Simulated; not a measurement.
**Charge state −1 of Ga_Li in LiF (Fm-3m)**

Wanted: the geometry of Ga_Li at charge −1 in LiF (Fm-3m), and the states that it brings. We take a cell of 54 host atoms with 1 Li taken out and 1 Ga put in.

Main program and level: unnamed code; plane-wave PAW DFT, PBEsol; relaxation and single points of a defect supercell at fixed charge in a uniform background.

## Step 1: The starting structure

The cell holds 54 atoms: 26 Li, 27 F and 1 Ga. Its edges and angles: a = 8.499 Å, b = 8.499 Å, c = 8.499 Å, α = 60.0°, β = 60.0°, γ = 60.0°. It derives from LiF (space group Fm-3m). Nearest the centre at fractional (0.667, 0.667, 0.333): Ga51 at 0.00 Å, F32 at 2.00 Å, F34 at 2.00 Å, F28 at 2.00 Å, F44 at 2.00 Å, F46 at 2.00 Å, F50 at 2.00 Å, Li35 at 2.83 Å. The cell carries charge −1.

Screening for the image-charge correction: ε∞ = 2.09, ε0 = 9.46, from a response run on this crystal (DFPT, PBEsol) at that run's own cell.

The cell's shortest repeat is 8.5 Å.

The total moment is held at 1 μB.

## Step 2: Relaxation, PBEsol

Random displacements of about 0.05 Å break the site symmetry at the start, so that the relaxation can reach a distorted minimum if there is one. Forces are taken at one point at (¼, ¼, ¼). The cell holds 1 electron more than the neutral one, with a uniform background that keeps it neutral on the whole. The electron count is odd, so at least one spin is unpaired; this run locks the moment at 1 μB.

qm1_M1.relax/input.yaml

```yaml
crystal:
  lattice:
    - [0.0, 6.00988155, 6.00988155]
    - [6.00988155, 0.0, 6.00988155]
    - [6.00988155, 6.00988155, 0.0]
  atoms:
    - { symbol: Li, position: [0.0, 0.0, 0.0] }
    - { symbol: F, position: [0.16666667, 0.16666667, 0.16666667] }
    - { symbol: Li, position: [0.0, 0.0, 0.33333333] }
    - { symbol: F, position: [0.16666667, 0.16666667, 0.5] }
    - { symbol: Li, position: [0.0, 0.0, 0.66666667] }
    - { symbol: F, position: [0.16666667, 0.16666667, 0.83333333] }
    - { symbol: Li, position: [0.0, 0.33333333, 0.0] }
    - { symbol: F, position: [0.16666667, 0.5, 0.16666667] }
    - { symbol: Li, position: [0.0, 0.33333333, 0.33333333] }
    - { symbol: F, position: [0.16666667, 0.5, 0.5] }
    - { symbol: Li, position: [0.0, 0.33333333, 0.66666667] }
    - { symbol: F, position: [0.16666667, 0.5, 0.83333333] }
    - { symbol: Li, position: [0.0, 0.66666667, 0.0] }
    - { symbol: F, position: [0.16666667, 0.83333333, 0.16666667] }
    - { symbol: Li, position: [0.0, 0.66666667, 0.33333333] }
    - { symbol: F, position: [0.16666667, 0.83333333, 0.5] }
    - { symbol: Li, position: [0.0, 0.66666667, 0.66666667] }
    - { symbol: F, position: [0.16666667, 0.83333333, 0.83333333] }
    - { symbol: Li, position: [0.33333333, 0.0, 0.0] }
    - { symbol: F, position: [0.5, 0.16666667, 0.16666667] }
    - { symbol: Li, position: [0.33333333, 0.0, 0.33333333] }
    - { symbol: F, position: [0.5, 0.16666667, 0.5] }
    - { symbol: Li, position: [0.33333333, 0.0, 0.66666667] }
    - { symbol: F, position: [0.5, 0.16666667, 0.83333333] }
    - { symbol: Li, position: [0.33333333, 0.33333333, 0.0] }
    - { symbol: F, position: [0.5, 0.5, 0.16666667] }
    - { symbol: Li, position: [0.33333333, 0.33333333, 0.33333333] }
    - { symbol: F, position: [0.5, 0.5, 0.5] }
    - { symbol: Li, position: [0.33333333, 0.33333333, 0.66666667] }
    - { symbol: F, position: [0.5, 0.5, 0.83333333] }
    - { symbol: Li, position: [0.33333333, 0.66666667, 0.0] }
    - { symbol: F, position: [0.5, 0.83333333, 0.16666667] }
    - { symbol: Li, position: [0.33333333, 0.66666667, 0.33333333] }
    - { symbol: F, position: [0.5, 0.83333333, 0.5] }
    - { symbol: Li, position: [0.33333333, 0.66666667, 0.66666667] }
    - { symbol: F, position: [0.5, 0.83333333, 0.83333333] }
    - { symbol: Li, position: [0.66666667, 0.0, 0.0] }
    - { symbol: F, position: [0.83333333, 0.16666667, 0.16666667] }
    - { symbol: Li, position: [0.66666667, 0.0, 0.33333333] }
    - { symbol: F, position: [0.83333333, 0.16666667, 0.5] }
    - { symbol: Li, position: [0.66666667, 0.0, 0.66666667] }
    - { symbol: F, position: [0.83333333, 0.16666667, 0.83333333] }
    - { symbol: Li, position: [0.66666667, 0.33333333, 0.0] }
    - { symbol: F, position: [0.83333333, 0.5, 0.16666667] }
    - { symbol: Li, position: [0.66666667, 0.33333333, 0.33333333] }
    - { symbol: F, position: [0.83333333, 0.5, 0.5] }
    - { symbol: Li, position: [0.66666667, 0.33333333, 0.66666667] }
    - { symbol: F, position: [0.83333333, 0.5, 0.83333333] }
    - { symbol: Li, position: [0.66666667, 0.66666667, 0.0] }
    - { symbol: F, position: [0.83333333, 0.83333333, 0.16666667] }
    - { symbol: Ga, position: [0.66666667, 0.66666667, 0.33333333] }
    - { symbol: F, position: [0.83333333, 0.83333333, 0.5] }
    - { symbol: Li, position: [0.66666667, 0.66666667, 0.66666667] }
    - { symbol: F, position: [0.83333333, 0.83333333, 0.83333333] }
  host:
    repeats: [3, 3, 3]
    atoms:
      - { symbol: Li, position: [0.0, 0.0, 0.0] }
      - { symbol: F, position: [0.5, 0.5, 0.5] }
total_charge: -1
basis:
  ecutwfc: 420
  xc_grid: 2
hamiltonian:
  xc: pbesol
  pseudopotentials: { kind: paw, paw: { folder: soft_1 }, xc_functional: pbe }
kpoints:
  mp_grid: { grid: [1, 1, 1], shift: [0.25, 0.25, 0.25] }
magnetization:
  spin_polarized: true
  initial_magnetization: 1
  spin_locking: { lock_magnetization: hard }
scf:
  occupations: { method: fixed }
  max_iter: 60
output:
  forces: true
  charged_corrections:
    epsilon: 2.09
    static_epsilon: 9.46
    defect_position: [0.666667, 0.666667, 0.333333]
relax:
  f_tol: 0.02
  max_steps: 80
  random_displacement: { amplitude: 0.05, seed: 9420 }
checkpoint:
  write: "../qm1_M1.relax.run"
  compress: false
  write_wavefunctions: true
  write_every: 100000
```

Command:

```console
> dft run input.yaml --threads 4 --pin off --max-ram 7536MiB --backend cpu --events-out ev --progress --plain --runs-dir out
```

Numbers of over 12 decimals in the logs are rounded to 6 here.

Log:

```text
[... repeated set-up lines and file paths are left out, and long positions are rounded to six places ...]
Engine: dft, aarch64-unknown-linux-gnu
Pseudopotentials: kind: paw
Pseudopotential: Li, paw, valence charge 3, recommended cutoff 420 eV (normal), soft_1/Li.paw
Pseudopotential: F, paw, valence charge 7, recommended cutoff 420 eV (normal), soft_1/F.paw
Pseudopotential: Ga, paw, valence charge 13, recommended cutoff 420 eV (normal), soft_1/Ga.paw
Functional definition: PBEsol
  exchange = pbesol_x
  correlation = pbesol_c
Crystal: 54 atoms, lattice volume = 434.138 Å³
Basis set: ecut = 420 eV, 8441 PW (Γ), exchange–correlation on 120×120×120 points (8 copies of the dense FFT grid, shifted against one another)
Bands: 195, of which v1, the nominal top of the filled ones, is band 141 counted from 1 (140 counted from 0)
Symmetry: 1 space group operations
k-points: 1
Non-local potential: Li, projectors of the file, l = 0: 3, l = 1: 2, l = 2: 1
Non-local potential: F, projectors of the file, l = 0: 2, l = 1: 2, l = 2: 1
Non-local potential: Ga, projectors of the file, l = 0: 2, l = 1: 2, l = 2: 3, l = 3: 1
PAW form: soft (Blöchl's): semilocal exchange-correlation on the pseudo side does not see the compensation charge
PAW frozen core: F, regenerated for the run's functional, and the local potential with it (the file was generated under x = pbe(κ = 0.804, μ = 0.219515), c = pbe(β = 0.066725))
PAW frozen core: Ga, regenerated for the run's functional, and the local potential with it (the file was generated under x = pbe(κ = 0.804, μ = 0.219515), c = pbe(β = 0.066725))
PAW one-centre angular grid: Li, 110 points (default); XC on 64 Gauss nodes
PAW one-centre angular grid: F, 110 points (default); XC on 64 Gauss nodes
PAW one-centre angular grid: Ga, 590 points (default); XC on 64 Gauss nodes
Initial density: superposition of atomic densities (chi_scale 0.1, normalization cell, long waves kept (reshape's long-wave potential 0.56 eV rms))
Starting moments: Σ|m| = 1 μB on 54 of 54 sites
Initial wavefunctions: pseudopotential atomic-orbital guess
Functional: x = pbesol(κ = 0.804, μ = 0.123457), c = pbesol(β = 0.046)
SCF iter   1: F=—  HF=-30705.043053 eV  |F-HF|=—  |Δ(HF+E_count)|=         —  Δρ=4.73e-2 (↑4.73e-2 ↓4.73e-2)  dr2=3.49e1  dr2_m=9.63e-2  M=1.000 μB ∫|m|=1.012 μB  β_m=0.30  ethr=3.10e-3  ⟨swp⟩=4.0  Hψ=1242  notcnv=0  defer=96
preconditioner: auto → Resta (q_TF=auto, 2.537 Å⁻¹)  ε∞=3.4  [insulator: Δε(μ)=0.447 eV  Ē_g=14.750 eV  n_scr=112 (ndim 8)  ℏωp=22.9 eV  f_vac=0.000  ε∞_Penn≈3.4]
spin=Collinear: Resta preconditioning applied to the charge; magnetization (m = ρ↑ − ρ↓) channel mixes plain (no charge-response kernel on spin).
SCF iter   2: F=—  HF=-30698.961476 eV  |F-HF|=—  |Δ(HF+E_count)|=    6.08e0  Δρ=2.76e-2 (↑2.62e-2 ↓2.76e-2)  dr2=1.14e1  dr2_m=2.55e-2  M=1.000 μB ∫|m|=1.009 μB  β_m=0.46  ethr=3.10e-3  ⟨swp⟩=3.0  Hψ=593  notcnv=0  defer=101
SCF iter   3: F=—  HF=-30697.581064 eV  |F-HF|=—  |Δ(HF+E_count)|=    1.38e0  Δρ=9.95e-3 (↑8.98e-3 ↓9.95e-3)  dr2=1.08e0  dr2_m=9.84e-3  M=1.000 μB ∫|m|=1.026 μB  β_m=0.58  ethr=3.10e-3  ⟨swp⟩=2.0  Hψ=595  notcnv=0  defer=96
SCF iter   4: F=—  HF=-30697.579531 eV  |F-HF|=—  |Δ(HF+E_count)|=   1.53e-3  Δρ=2.71e-3 (↑2.66e-3 ↓2.71e-3)  dr2=8.36e-2  dr2_m=1.44e-3  M=1.000 μB ∫|m|=1.035 μB  β_m=0.74  ethr=3.84e-4  ⟨swp⟩=2.5  Hψ=534  notcnv=0  defer=104
SCF iter   5: F=—  HF=-30697.625632 eV  |F-HF|=—  |Δ(HF+E_count)|=   4.61e-2  Δρ=1.70e-3 (↑1.70e-3 ↓1.64e-3)  dr2=2.75e-2  dr2_m=2.18e-4  M=1.000 μB ∫|m|=1.038 μB  β_m=0.73  ethr=2.98e-5  ⟨swp⟩=2.5  Hψ=531  notcnv=0  defer=105
SCF iter   6: F=—  HF=-30697.622157 eV  |F-HF|=—  |Δ(HF+E_count)|=   3.48e-3  Δρ=3.86e-4 (↑3.86e-4 ↓3.37e-4)  dr2=1.53e-3  dr2_m=2.44e-5  M=1.000 μB ∫|m|=1.039 μB  β_m=0.70  ethr=9.80e-6  ⟨swp⟩=3.0  Hψ=533  notcnv=0  defer=105
SCF iter   7: F=—  HF=-30697.622428 eV  |F-HF|=—  |Δ(HF+E_count)|=   2.72e-4  Δρ=8.78e-5 (↑8.78e-5 ↓8.16e-5)  dr2=1.23e-4  dr2_m=3.02e-6  M=1.000 μB ∫|m|=1.039 μB  β_m=0.85  ethr=5.43e-7  ⟨swp⟩=2.0  Hψ=621  notcnv=0  defer=105
SCF iter   8: F=—  HF=-30697.622540 eV  |F-HF|=—  |Δ(HF+E_count)|=   1.12e-4  Δρ=6.07e-5 (↑5.52e-5 ↓6.07e-5)  dr2=3.43e-5  dr2_m=2.97e-7  M=1.000 μB ∫|m|=1.040 μB  β_m=0.69  ethr=4.39e-8  ⟨swp⟩=2.0  Hψ=471  notcnv=0  defer=105
SCF iter   9: F=—  HF=-30697.622524 eV  |F-HF|=—  |Δ(HF+E_count)|=   1.63e-5  Δρ=1.63e-5 (↑1.63e-5 ↓1.09e-5)  dr2=1.71e-6  dr2_m=2.13e-7  M=1.000 μB ∫|m|=1.040 μB  β_m=0.79  ethr=3.56e-9  ⟨swp⟩=4.0  Hψ=995  notcnv=0
SCF iter  10: F=-30697.622525 eV  HF=-30697.622525 eV  |F-HF|=1.63e-8  |Δ(HF+E_count)|=   7.56e-7  Δρ=4.04e-6 (↑4.04e-6 ↓3.17e-6)  dr2=2.09e-7  dr2_m=2.01e-8  M=1.000 μB ∫|m|=1.040 μB  ethr=6.07e-10  ⟨swp⟩=3.0  Hψ=854  notcnv=0
SCF 1 converged in 10 iterations: F = -30697.622525 eV  dr2 = 2.09e-7
  greatest PAW one-centre occupation: 1.000 electrons in one spin orbital (limit 2), on the Li atom at site 40 (counted from 0), in its partial waves of l = 0
relax step   1: F+E_penalty+E_count = -30697.62252457 eV  Δ(F+E_penalty+E_count) = +0.000e0 eV  max|allowed force component| = 4.106e0 eV/Å  Δτ_max = 0.0000 Å  (10 SCF iters, dr2 threshold 1.00e-5 eV, accepted)
[... the SCF cycles and remarks between the steps are left out from here to the last step ...]
relax step   2: F+E_penalty+E_count = -30700.00833555 eV  Δ(F+E_penalty+E_count) = -2.386e0 eV  max|allowed force component| = 2.592e0 eV/Å  Δτ_max = 0.1334 Å  (6 SCF iters, dr2 threshold 1.00e-4 eV, accepted)
relax step   3: F+E_penalty+E_count = -30701.74067076 eV  Δ(F+E_penalty+E_count) = -1.732e0 eV  max|allowed force component| = 1.658e0 eV/Å  Δτ_max = 0.2000 Å  (6 SCF iters, dr2 threshold 1.00e-4 eV, accepted)
relax step   4: F+E_penalty+E_count = -30702.12363794 eV  Δ(F+E_penalty+E_count) = -3.830e-1 eV  max|allowed force component| = 8.044e-1 eV/Å  Δτ_max = 0.1948 Å  (6 SCF iters, dr2 threshold 1.00e-4 eV, accepted)
relax step   5: F+E_penalty+E_count = -30702.33319148 eV  Δ(F+E_penalty+E_count) = -2.096e-1 eV  max|allowed force component| = 9.935e-2 eV/Å  Δτ_max = 0.0859 Å  (5 SCF iters, dr2 threshold 1.00e-4 eV, accepted)
relax step   6: F+E_penalty+E_count = -30702.34328870 eV  Δ(F+E_penalty+E_count) = -1.010e-2 eV  max|allowed force component| = 5.164e-2 eV/Å  Δτ_max = 0.0143 Å  (6 SCF iters, dr2 threshold 6.17e-7 eV, accepted)
relax step   7: F+E_penalty+E_count = -30702.30977841 eV  Δ(F+E_penalty+E_count) = +3.351e-2 eV  max|allowed force component| = 2.098e-1 eV/Å  Δτ_max = 0.1201 Å  (9 SCF iters, rejected (line search))
SCF iter   1: F=—  HF=-30702.346852 eV  |F-HF|=—  |Δ(HF+E_count)|=         —  Δρ=3.03e-3 (↑3.03e-3 ↓2.93e-3)  dr2=6.27e-2  dr2_m=9.19e-4  M=1.000 μB ∫|m|=1.045 μB  β_m=0.30  ethr=2.57e-4  ⟨swp⟩=5.0  Hψ=777  notcnv=0  defer=104
SCF iter   2: F=—  HF=-30702.344970 eV  |F-HF|=—  |Δ(HF+E_count)|=   1.88e-3  Δρ=2.10e-3 (↑2.10e-3 ↓2.04e-3)  dr2=2.81e-2  dr2_m=4.71e-4  M=1.000 μB ∫|m|=1.045 μB  β_m=0.60  ethr=2.23e-5  ⟨swp⟩=2.0  Hψ=586  notcnv=0  defer=104
SCF iter   3: F=—  HF=-30702.347242 eV  |F-HF|=—  |Δ(HF+E_count)|=   2.27e-3  Δρ=2.93e-4 (↑2.93e-4 ↓2.93e-4)  dr2=1.01e-3  dr2_m=7.97e-6  M=1.000 μB ∫|m|=1.044 μB  β_m=0.65  ethr=1.00e-5  ⟨swp⟩=3.0  Hψ=514  notcnv=0  defer=105
SCF iter   4: F=—  HF=-30702.347377 eV  |F-HF|=—  |Δ(HF+E_count)|=   1.35e-4  Δρ=1.20e-4 (↑1.19e-4 ↓1.20e-4)  dr2=2.01e-4  dr2_m=6.03e-7  M=1.000 μB ∫|m|=1.044 μB  β_m=0.69  ethr=3.58e-7  ⟨swp⟩=2.0  Hψ=483  notcnv=0  defer=102
SCF iter   5: F=—  HF=-30702.347342 eV  |F-HF|=—  |Δ(HF+E_count)|=   3.49e-5  Δρ=2.88e-5 (↑2.88e-5 ↓2.86e-5)  dr2=1.13e-5  dr2_m=1.41e-7  M=1.000 μB ∫|m|=1.044 μB  β_m=0.78  ethr=7.14e-8  ⟨swp⟩=2.0  Hψ=479  notcnv=0  defer=98
SCF iter   6: F=—  HF=-30702.347923 eV  |F-HF|=—  |Δ(HF+E_count)|=   5.81e-4  Δρ=1.53e-5 (↑1.50e-5 ↓1.53e-5)  dr2=2.76e-6  dr2_m=2.34e-8  M=1.000 μB ∫|m|=1.044 μB  β_m=0.74  ethr=4.04e-9  ⟨swp⟩=2.0  Hψ=479  notcnv=0  defer=98
SCF iter   7: F=—  HF=-30702.347923 eV  |F-HF|=—  |Δ(HF+E_count)|=   2.78e-7  Δρ=5.35e-6 (↑5.35e-6 ↓4.83e-6)  dr2=3.02e-7  dr2_m=6.56e-9  M=1.000 μB ∫|m|=1.044 μB  β_m=0.75  ethr=9.82e-10  ⟨swp⟩=2.0  Hψ=499  notcnv=0  defer=98
iter 8 did not close the SCF: its close was put off for a magnetic moment that had not settled (scf_convergence_deferred on its scf_iter line)
SCF iter   8: F=-30702.347922 eV  HF=-30702.347923 eV  |F-HF|=1.40e-8  |Δ(HF+E_count)|=   3.04e-9  Δρ=1.51e-6 (↑1.51e-6 ↓1.39e-6)  dr2=3.02e-8  dr2_m=3.78e-10  M=1.000 μB ∫|m|=1.044 μB  β_m=0.79  ethr=3.56e-11  ⟨swp⟩=3.0  Hψ=854  notcnv=0
SCF iter   9: F=-30702.347922 eV  HF=-30702.347923 eV  |F-HF|=1.11e-8  |Δ(HF+E_count)|=  5.93e-10  Δρ=8.58e-7 (↑8.58e-7 ↓8.45e-7)  dr2=8.74e-9  dr2_m=1.97e-11  M=1.000 μB ∫|m|=1.044 μB  ethr=1.08e-11  ⟨swp⟩=1.0  Hψ=915  notcnv=0
SCF 8 converged in 9 iterations: F = -30702.347922 eV  dr2 = 8.74e-9
relax step   8: F+E_penalty+E_count = -30702.34792250 eV  Δ(F+E_penalty+E_count) = -4.634e-3 eV  max|allowed force component| = 1.784e-2 eV/Å  Δτ_max = 0.0195 Å  (9 SCF iters, accepted)
NSCF: frozen V_eff on 1 k-points
the band table was solved once a step of the walk had ended and its energy, with any forces and stress, was formed, with the checks that follow a solve (1788 applications of the Hamiltonian). They found nothing against the state; [...]
SCF converged after 9 iterations
Stability checked in part: among states of this total moment the steps that led to this state did not find it unstable. No probe was made; neither looks for a lower state of another moment (fixed_total_moment; see scf.lower_state_search)
Magnetization: 1.0000 μB (141.0000 up, 140.0000 down)
Absolute magnetization: 1.0459 μB (∫|ρ↑−ρ↓|, with the PAW one-centre terms)
Spin contamination: 0.0028 ħ² per cell (⟨S²⟩ above its minimum at these occupations)
Per-site moments (μB) at R_I (Å): [(0.000516308, 0.726183), (0.000247102, 0.813008), (0.000353879, 0.817638), [... 51 left out ...]
Free energy (F): -30702.347922 eV
Harris-Foulkes:  -30702.347923 eV  (|F-HF|=1.11e-8)
Internal energy: -30702.347922 eV  (E = F + TS)
E sigma→0 (E₀):  -30702.347922 eV
Fermi energy:    8.980995 (↑ 8.980995, ↓ 5.470188) eV
--- Per-component energies (eV) ---
  E_band       = -3024.761404
  E_kinetic    = 5947.126847
  E_local      = -18585.770696  (includes V_loc(G=0)·N_el)
  E_nonlocal   = 1763.847229
  E_hartree    = 6844.585289
  E_xc         = -2385.734119
  E_vxc        = -3056.892772  (∫ρ·V_xc dr)
  E_paw        = -7883.355975  (= ΣΔE_a)
  E_vpaw       = -2782.268038  (= ΣTr[D̂ρ^β])
  E_aug_tail   = 0.025542  (compensation charges beyond the density's cutoff)
  E_ewald      = -16405.080970
  E_core_change = 2.008931  (= ΣΔE_core)
  E_smearing   = -0.000000  (= −TS)
  E_closure    = -0.000000  (closes the sum)
  E_deformation_potential = -16.101027  (in the stress; not in F)
  Σ components = -30702.347922   (vs F -30702.347922, Δ=0.00e0)
--- Forces (eV/Å), atoms counted from 1 ---
  atom   1  Li    -0.00092642    -0.00117801     0.00691956
  atom   2  F      0.00532287     0.00782731    -0.00254864
  [... 25 atoms left out ...]
  atom  28  F     -0.00684904     0.00368469     0.01675472
  [... 3 atoms left out ...]
  atom  32  F     -0.01545382     0.01665023     0.00003651
  [... 1 atom left out ...]
  atom  34  F     -0.00270031     0.00609032     0.00497256
  atom  35  Li     0.00398836    -0.00338224     0.00462078
  [... 8 atoms left out ...]
  atom  44  F      0.01705806    -0.01070552    -0.00789713
  [... 1 atom left out ...]
  atom  46  F      0.01680248    -0.01784250    -0.00274302
  atom  47  Li    -0.00090519     0.00730174    -0.00606361
  [... 2 atoms left out ...]
  atom  50  F      0.00760213     0.00293428     0.00196435
  atom  51  Ga    -0.00595289     0.00587886    -0.01390730
  [... 1 atom left out ...]
  atom  53  Li    -0.00664473    -0.00442168     0.00687411
  [... 1 atom left out ...]
  max |Σ_I F_I| component: 5.38e-5 eV/Å
--- Charged-cell corrections in eV (Makov–Payne, q = -1.000 e, ε = 9.460) ---
  F (periodic)     = -30702.347922  (uncorrected; the corrections below are reported, never added to it)
  E_corr1          = +0.290309  (monopole, q²α_M/2εL)
  F Makov-Payne    = -30702.057613  (F + E_corr1; no measured alignment; for a localised charge, not one spread in a band: unchecked)
  no potential alignment in this run, which stands beside a crystal: run the host's input off dft write-host-input, and read the two finished runs by dft place-levels (neither reads a slab, a wire or a sheet, whose cell leaves a vacuum)
--- Band table (eV) ---
  k-point 0 ↑: bands = ["-38.9646", "-38.9619", "-38.9215", "-38.9061", [... 187 left out ...] "18.9070", "19.3883", "19.3952", "19.4842"]
  k-point 0 ↓: bands = ["-38.9640", "-38.9614", "-38.9030", "-38.8848", [... 187 left out ...] "18.9925", "19.5022", "19.5086", "19.5484"]
--- Relaxed structure (8 steps of the walk, 7 accepted, 0 SCFs on fresh bases) ---
  F+E_penalty+E_count = -30702.34792250 eV   max|allowed force component| = 1.784e-2 eV/Å
  atoms:
    - { symbol: Li, position: [0.005600, 0.004984, -0.005700] }
    - { symbol: F, position: [0.165900, 0.165474, 0.166819] }
    [... 25 atoms left out ...]
    - { symbol: F, position: [0.472698, 0.473028, 0.549159] }
    [... 3 atoms left out ...]
    - { symbol: F, position: [0.472505, 0.883635, 0.140355] }
    [... 1 atom left out ...]
    - { symbol: F, position: [0.452447, 0.859953, 0.526692] }
    - { symbol: Li, position: [0.327513, 0.666253, 0.672945] }
    [... 8 atoms left out ...]
    - { symbol: F, position: [0.884105, 0.472219, 0.139868] }
    [... 1 atom left out ...]
    - { symbol: F, position: [0.861959, 0.451658, 0.526148] }
    - { symbol: Li, position: [0.667206, 0.327604, 0.672086] }
    [... 2 atoms left out ...]
    - { symbol: F, position: [0.859804, 0.859330, 0.119271] }
    - { symbol: Ga, position: [0.665482, 0.665133, 0.331386] }
    [... 1 atom left out ...]
    - { symbol: Li, position: [0.666107, 0.666274, 0.662266] }
    [... 1 atom left out ...]
```

The job ended after 63 s (4 threads of Arm Neoverse V1, shared host; peak memory 1.3 GiB; 3.9 min of CPU time).

Step by step:

| step | energy less that of the first step (eV) | largest force component (eV/Å) |
| --- | --- | --- |
| 1 | 0.0000 | 4.1056 |
| 2 | -2.3858 | 2.5920 |
| 3 | -4.1181 | 1.6585 |
| 4 | -4.5011 | 0.8044 |
| 5 | -4.7107 | 0.0994 |
| 6 | -4.7208 | 0.0516 |
| 7 | -4.6873 | 0.2098 |
| 8 | -4.7254 | 0.0178 |

Relaxation step 7 was tried and not accepted.

The atoms that moved most (Å, from the sites as typed, ahead of the random displacement, the mean shift of all atoms taken out):

| atom | dx | dy | dz | length |
| --- | --- | --- | --- | --- |
| F44 | -0.326 | 0.143 | 0.140 | 0.382 |
| F32 | 0.147 | -0.324 | 0.139 | 0.382 |
| F28 | 0.136 | 0.130 | -0.324 | 0.375 |
| F46 | -0.131 | 0.328 | -0.116 | 0.372 |
| F34 | 0.323 | -0.126 | -0.124 | 0.368 |
| F50 | -0.126 | -0.127 | 0.318 | 0.364 |
| Li11 | 0.003 | 0.075 | -0.004 | 0.075 |
| Li23 | 0.071 | -0.007 | -0.009 | 0.072 |

The largest force component ends at 0.0178 eV/Å, within the tolerance of 0.02 eV/Å. The energy fell by 4.73 eV, counted from the randomly displaced start.

Neighbours of Ga51 at the end:

| atom | distance (Å) |
| --- | --- |
| F32 | 2.319 |
| F44 | 2.321 |
| F28 | 2.323 |
| F50 | 2.340 |
| F34 | 2.350 |
| F46 | 2.356 |
| Li49 | 2.786 |
| Li33 | 2.788 |
| Li45 | 2.791 |
| Li39 | 2.816 |
| Li15 | 2.817 |
| Li53 | 2.820 |

(Continued in part 2 of 2.)

[Logs are printed without paths, hosts, clocks, repeated set-up lines and the standing remarks that a program may print on its own settings, such as how far it seeks lower states.]

[Hosts, paths, dates, database ids (printed as entryN), source tags and the programs' standing remarks are cut or masked in the printed files.]

[A defect's name tells the site on which it was built; relaxed atoms can leave that site.]

[For some hosts the program warned that the k-mesh of the response run may be too coarse for force constants and the static dielectric constant; such warnings are not shown here.]
